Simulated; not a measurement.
## Predicting a coupling of Rb2MnAgF6 from a short series in isotropic strain

How does one exchange coupling of Rb2MnAgF6 follow strain? One row of the series is withheld as a test of the fit.

Method: PBEsol with U = 4 eV on Mn d; plane-wave spin-polarised DFT, collinear, default PAW files, exchange couplings from one run's states.

## (1) The starting structure

The structure is cubic, space group Fm-3m (No. 225). Conventional cell: a = 8.774 Å, b = 8.774 Å, c = 8.774 Å, α = 90.00°, β = 90.00°, γ = 90.00°. Nearest to Rb lie 12 F at 3.11 Å. Nearest to Mn lie 6 F at 1.97 Å. Ag has 6 F at 2.41 Å nearest. Nearest to F lie 1 Mn at 1.97 Å and 1 Ag at 2.41 Å and 4 Rb at 3.11 Å. Farther neighbours and most contacts between anions are not listed.

## (2) The reference run

input.yaml

```yaml
crystal:
  lattice:
    - [0.0, 4.3869114426, 4.3869114426]
    - [4.3869114426, 0.0, 4.3869114426]
    - [4.3869114426, 4.3869114426, 0.0]
  atoms:
    - { symbol: Rb, position: [0.25, 0.25, 0.25] }
    - { symbol: Rb, position: [0.75, 0.75, 0.75] }
    - { symbol: Mn, position: [0.0, 0.0, 0.0], spin: 3.6 }
    - { symbol: Ag, position: [0.5, 0.5, 0.5] }
    - { symbol: F, position: [0.224849, 0.224849, 0.775151] }
    - { symbol: F, position: [0.224849, 0.775151, 0.775151] }
    - { symbol: F, position: [0.775151, 0.775151, 0.224849] }
    - { symbol: F, position: [0.224849, 0.775151, 0.224849] }
    - { symbol: F, position: [0.775151, 0.224849, 0.775151] }
    - { symbol: F, position: [0.775151, 0.224849, 0.224849] }
magnetization:
  spin_polarized: true
kpoints:
  mp_grid: { grid: [6, 6, 6] }
  band_path:
    path:
      - [0.0, 0.0, 0.0]
      - [0.5, 0.0, 0.5]
      - [0.625, 0.25, 0.625]
      - [0.375, 0.375, 0.75]
      - [0.0, 0.0, 0.0]
      - [0.5, 0.5, 0.5]
      - [0.5, 0.25, 0.75]
    npoints: 11
hamiltonian:
  xc: pbesol
  hubbard:
    sites: [{ species: Mn, l: d, u_eff: 4.0, starting_ns: occupation_matrices }]
    projectors: ortho-atomic
scf:
  occupations: { method: fermi_dirac, width: 0.05 }
  lower_state_search: "off"
output:
  write_bands: true
  eigenstates:
    nscf_kmesh: { grid: [6, 6, 6] }
    top_band: c94
    exchange_couplings: { magnetic: [{ species: Mn }] }
checkpoint:
  read: ground.run
```

Started as:

```sh
$ dft run input.yaml --threads 8 --pin off --max-ram 15360MiB --backend cpu --events-out ev --progress --plain --runs-dir out
```

Numbers of over 12 decimals in the logs are rounded to 6 here.

Output:

```text
[...]
k-point 0 ↑: bands = [... 43 lower, 3.2304, 3.2304, 3.5561, 3.5561, 3.5561, 5.8494, 5.8494, 7.6593, ... 8 higher]
  k-point 1 ↑: bands = [... 43 lower, 3.4583, 3.4583, 3.5170, 3.5264, 3.5264, 5.7059, 5.7059, 7.9467, ... 8 higher]
  k-point 2 ↑: bands = [... 43 lower, 3.4219, 3.4465, 3.4465, 3.9258, 3.9258, 5.3521, 5.3521, 8.5940, ... 8 higher]
  k-point 15 ↓: bands = [... 43 lower, 3.8072, 3.9941, 8.6213, 9.3977, 9.4221, 9.4443, 10.1565, 10.8360, ... 8 higher]
Occupation matrices written to <dir>
[key lines of the parts left out:]
SCF converged after 10 iterations
Magnetization: 4.0000 μB (49.0000 up, 45.0000 down)
Free energy (F): -22632.171190 eV
Fermi energy:    5.301164 eV
```

Run time: 99 s. Hardware: 8 threads of Arm Neoverse N1, shared host; peak memory 2.5 GiB.

The state is ferromagnetic, the couplings are taken by the formula for constrained moments, and E = −Σ J_ij e_i·e_j over ordered pairs of unit vectors. The series follows the Mn–Mn pairs at 6.20 Å that are the strongest in this run. The other runs scale the cell and the atoms with it by 1 + ε, without relaxing, and converge the same order anew.

## (3) The series

| strain ε (%) | J (meV) | mean-field temperature (K) | largest moment (μB) | cheapest rotation on the mesh | gap |
| --- | --- | --- | --- | --- | --- |
| -4 | 4.139 | 411 | 3.47 | not negative | none |
| -2 | ? | ? | ? | ? | ? |
| 0 | 3.664 | 365 | 3.64 | not negative | none |
| +2 | 3.441 | 344 | 3.71 | not negative | none |
| +4 | 3.207 | 322 | 3.79 | not negative | none |

The cheapest rotation is the lowest energy of a small turn of the moments; a negative one marks a state that is not the lowest by its couplings. Wanted: J at strain ε = -2 %.

## (4) The fit

J is a net of several terms, and no law is assured; as a first guess try a power of the distance, |J| ∝ d^(−n), a straight line of ln|J| against ln(1 + ε): ln|J| = a + b ln(1 + ε), with n = −b.

| x = ln(1 + ε) | y = ln\|J\| | x − x̄ | y − ȳ | fit |
| --- | --- | --- | --- | --- |
| -0.04082 | 1.420 | -0.0454 | 0.140 | 1.423 |
| 0 | 1.299 | -0.00455 | 0.0185 | 1.294 |
| 0.01980 | 1.236 | 0.0153 | -0.0443 | 1.232 |
| 0.03922 | 1.165 | 0.0347 | -0.115 | 1.170 |

With x̄ = 0.004550 and ȳ = 1.280, least squares gives b = Σ(x − x̄)(y − ȳ)/Σ(x − x̄)² = -3.161 and a = ȳ − b x̄ = 1.294. At x = -0.02020 the line gives y = 1.358, so J = 3.89 meV.

## (5) Results

```json
{
 "J predicted by the fit": "3.89 meV",
 "J of the withheld run": "3.90 meV",
 "mean-field temperature of the withheld run": "388 K",
 "largest moment of the withheld run": "3.56 μB",
 "its cheapest rotation and gap": "not negative, none"
}
```

In words: The fit predicts 3.89 meV, and the withheld run gave 3.90 meV: a miss of under 1 %. The line holds the rows used within 1 % of J. The mean exponent is n = 3.2; between neighbouring rows it runs from 3.0 to 3.6.

**Limits.** Computed site moments are counted inside spheres whose size follows the cell. Atoms were strained with the cell and not relaxed. Temperatures are mean-field values for classical spins, which lie above the model's own transition. The cell is a computed entry of a database, at its computed volume; whether it is the phase that this substance takes at low temperature was not checked, so the results belong to this structure alone. The program's own search for lower states was off in the run that this rests on. This state has no gap, for one spin at least. Whether the real crystal is a metal was not checked: correlation or a distortion that this level or cell lacks can open a gap in such compounds, and a U can create order in a metal.

[Logs and program files are shortened in this print: banners, set-up blocks, solver, clock and traceback lines can be left out without a mark of their own.]

[Logs are printed without paths, hosts, clocks, repeated set-up lines and the standing remarks that a program may print on its own settings, such as how far it seeks lower states.]

[Hosts, paths, dates, database ids (printed as entryN), source tags and the programs' standing remarks are cut or masked in the printed files.]

[Where a cell is said to come from a database of computed structures, the database is the Materials Project.]
